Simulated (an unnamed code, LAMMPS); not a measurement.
## Glassy 32SiO2-46B2O3-11MgO-11CaO (mol %) (137 atoms): a reference run and its variants

Density of this cell: 2.36 g/cm³. The cell holds 137 atoms: 12 Si, 34 B, 4 Mg, 4 Ca and 83 O. Its edges and angles: a = 11.729 Å, b = 11.729 Å, c = 11.729 Å, α = 90.0°, β = 90.0°, γ = 90.0°. 137 atoms (12 Si, 34 B, 4 Mg, 4 Ca, 83 O) placed at random at 2.18 g/cm³, melted at 3000 K for 20 ps at fixed volume with the Buckingham and Coulomb pair potential of Guillot and Sator (Geochim. Cosmochim. Acta 71, 1249 (2007)) with the boron terms of Wang et al. (J. Non-Cryst. Solids 498, 294 (2018)). Quenched from 3000 K to 300 K at 30 K/ps and fixed volume, held 10 ps at zero pressure.

Geometry: as built.

Reference run: Kohn-Sham DFT, PBE, PAW (set soft_2), plane waves (unnamed code), cutoff 420 eV, Γ point, fixed occupations.

- r.m.s. force component: 1.139 eV/Å
- pressure: -3.275 GPa
- gap (highest filled to lowest empty level): 2.663 eV
- SCF cycles: 11
- time: 39 s on 4 threads of Arm Neoverse V2, shared host

Q: Estimate how much each variant changes the results, and its time and memory.
- k-mesh 2×2×2
- cutoff 600 eV
- cutoff 350 eV
- r2SCAN+rVV10 (500 eV)
- support functions medium
- support functions low
- accuracy = "high" and scf.algorithm = "density_mixing"

Each row is set against the plane-wave reference (Kohn-Sham DFT, PBE, PAW (set soft_2), plane waves; r.m.s. force component 1.14 eV/Å). Energies are set beside the reference only for runs with its functional, potentials and electron count. The program adds a Pulay correction for the finite basis to its stress, so pressure follows the cutoff otherwise than in a code without one. Times are for 4 threads of Arm Neoverse V2, shared host. The reference's time includes grids, which some other runs skip.

| run | Δ force, r.m.s. (meV/Å) | share of r.m.s. force (%) | Δ energy (meV/atom) | Δ pressure (GPa) | Δ gap (eV) | cycles | time | host memory (GiB) |
| --- | --- | --- | --- | --- | --- | --- | --- | --- |
| reference | - | - | - | - | - | 11 | 39 s | 2.4 |
| k-mesh 2×2×2 | 2.00 | 0.176 | -0.290 | 9.0e-4 | 8.0e-4 | 11 | 6 min | 6.3 |
| cutoff 600 eV | 0.994 | 0.0872 | -4.02 | 0.015 | 0.001 | 11 | 57 s | 3.8 |
| cutoff 350 eV | 10.0 | 0.880 | 55.9 | -0.029 | -0.008 | 11 | 28 s | 1.9 |
| r2SCAN+rVV10 (500 eV) | 105 | 9.23 | - | -5.08 | 0.440 | 11 | 2.7 min | 5.8 |
| support functions medium | 1.12 | 0.0982 | -5.15 | 0.0149 | 0.001 | 14 | 3.2 min | 4.6 |
| support functions low | 1.19 | 0.104 | -5.15 | 0.0157 | 0.0018 | 12 | 2.9 min | 4.5 |
| accuracy = "high" and scf.algorithm = "density_mixing" | 0.005 | 4.0e-4 | 0 | 0 | 0 | 13 | 40 s | 2.6 |

The change to r2SCAN+rVV10 (500 eV) moves the forces by 105 meV/Å r.m.s. (9.2 %). Among numerical settings the force difference runs from 0.005 meV/Å (accuracy = "high" and scf.algorithm = "density_mixing") to 10 meV/Å (cutoff 350 eV). At 137 atoms the fastest of the runs at a preset level, support functions low, takes roughly 4.4 times the time of plane waves (whose run also made extra analyses, so the like-for-like ratio is larger), in 12 SCF cycles against 11. Differences between support functions and plane waves include what basis error the plane-wave run still has. 

[Hosts, paths, dates, database ids (printed as entryN), source tags and the programs' standing remarks are cut or masked in the printed files.]
